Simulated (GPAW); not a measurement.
Two runs for the S K edge of atom 2 in HfS2 (P-3m1). Run A: GPAW, PBE, full core hole (charged cell), 12-atom cell with 7.1 Å between holes, 3×3×3 k points, dipole transitions, Gaussian full width 0.9 eV up to 4 eV, rising linearly to 3.5 eV at 25 eV, without spin-orbit coupling. Run B differs in one choice.

Energy from the lowest empty level; intensity scaled to a mean of 1 over the first 20 eV:

```
E (eV)     A     B
  -2.0  0.00  0.00
  -1.5  0.00  0.00
  -1.0  0.00  0.00
  -0.5  0.03  0.00
   0.0  0.18  0.17
   0.5  0.49  0.34
   1.0  0.85  1.18
   1.5  0.75  0.53
   2.0  1.00  1.10
   2.5  0.92  0.97
   3.0  0.47  0.31
   3.5  0.97  0.70
   4.0  1.98  2.51
   4.5  1.73  1.67
   5.0  1.14  1.00
   5.5  1.02  0.92
   6.0  1.17  1.07
   6.5  1.33  1.71
   7.0  1.16  1.08
   7.5  0.95  0.73
   8.0  1.05  0.95
   8.5  1.29  1.34
   9.0  1.49  1.55
   9.5  1.55  1.68
  10.0  1.45  1.60
  10.5  1.25  1.26
  11.0  1.03  0.99
  11.5  0.84  0.81
  12.0  0.71  0.72
  12.5  0.63  0.50
  13.0  0.62  0.50
  13.5  0.67  0.68
  14.0  0.76  0.72
  14.5  0.83  0.87
  15.0  0.88  0.98
  15.5  0.91  0.91
  16.0  0.91  0.87
  16.5  0.92  0.89
  17.0  0.92  0.98
  17.5  0.93  0.95
  18.0  0.93  0.89
  18.5  0.94  0.92
  19.0  0.94  0.92
  19.5  0.95  0.95
  20.0  0.95  1.00
  20.5  0.94  1.03
  21.0  0.91  1.02
  21.5  0.86  0.89
  22.0  0.81  0.76
  22.5  0.77  0.69
  23.0  0.75  0.63
  23.5  0.75  0.65
  24.0  0.76  0.76
  24.5  0.78  0.85
  25.0  0.80  0.90
  25.5  0.82  0.88
  26.0  0.83  0.83
  26.5  0.84  0.82
  27.0  0.84  0.87
  27.5  0.85  0.90
  28.0  0.86  0.85
  28.5  0.88  0.76
  29.0  0.93  0.75
  29.5  1.00  0.84
  30.0  1.09  1.01
  30.5  1.18  1.23
  31.0  1.27  1.43
  31.5  1.34  1.54
  32.0  1.39  1.55
```

Question: What was changed?
a) the k mesh of the spectrum
b) the broadening
c) the size of the supercell
d) the plane-wave cutoff

(b): run B changes the broadening from Gaussian full width 0.9 eV up to 4 eV, rising linearly to 3.5 eV at 25 eV to Gaussian full width 0.5 eV up to 4 eV, rising linearly to 1.5 eV at 25 eV. The scaled spectrum changes by 15 % r.m.s. The highest intensity below 16 eV goes from 4.1 eV (2.04) to 4.1 eV (2.65). Other settings could leave a like mark; this is the one that was changed.

What the underlying runs cost (GPAW, PBE, HfS2, cutoff 430 eV), all on 4 MPI ranks of Intel Xeon Platinum 8259CL at 2.50GHz (Skylake/Cascade Lake), shared host:

| run | atoms | k-mesh | spectrum's k-mesh | empty bands | core hole | runs | wall time |
| --- | --- | --- | --- | --- | --- | --- | --- |
| SCF | 3 | 8×8×4 | – | – | – | 1 | 17 s |
| core-level spectrum | 12 | 3×3×3 | 3×3×3 | 188 | FCH | 2 | 3.9 to 4.1 min each |

[Banner, clock and machine lines of the logs are left out without a mark of their own.]

[Logs are printed without paths, hosts, clocks, repeated set-up lines and the standing remarks that a program may print on its own settings, such as how far it seeks lower states.]

[Hosts, paths, dates, database ids (printed as entryN), source tags and the programs' standing remarks are cut or masked in the printed files.]

[Lists of maxima count a maximum above −3 eV only where it reaches 4 % of the highest in the window and stands out from its surroundings by 2 % of it (1.5 % where it reaches 55 %); shoulders and weaker maxima are passed over, and of the rest the first, up to two pre-edge ones and the few strongest are named.]
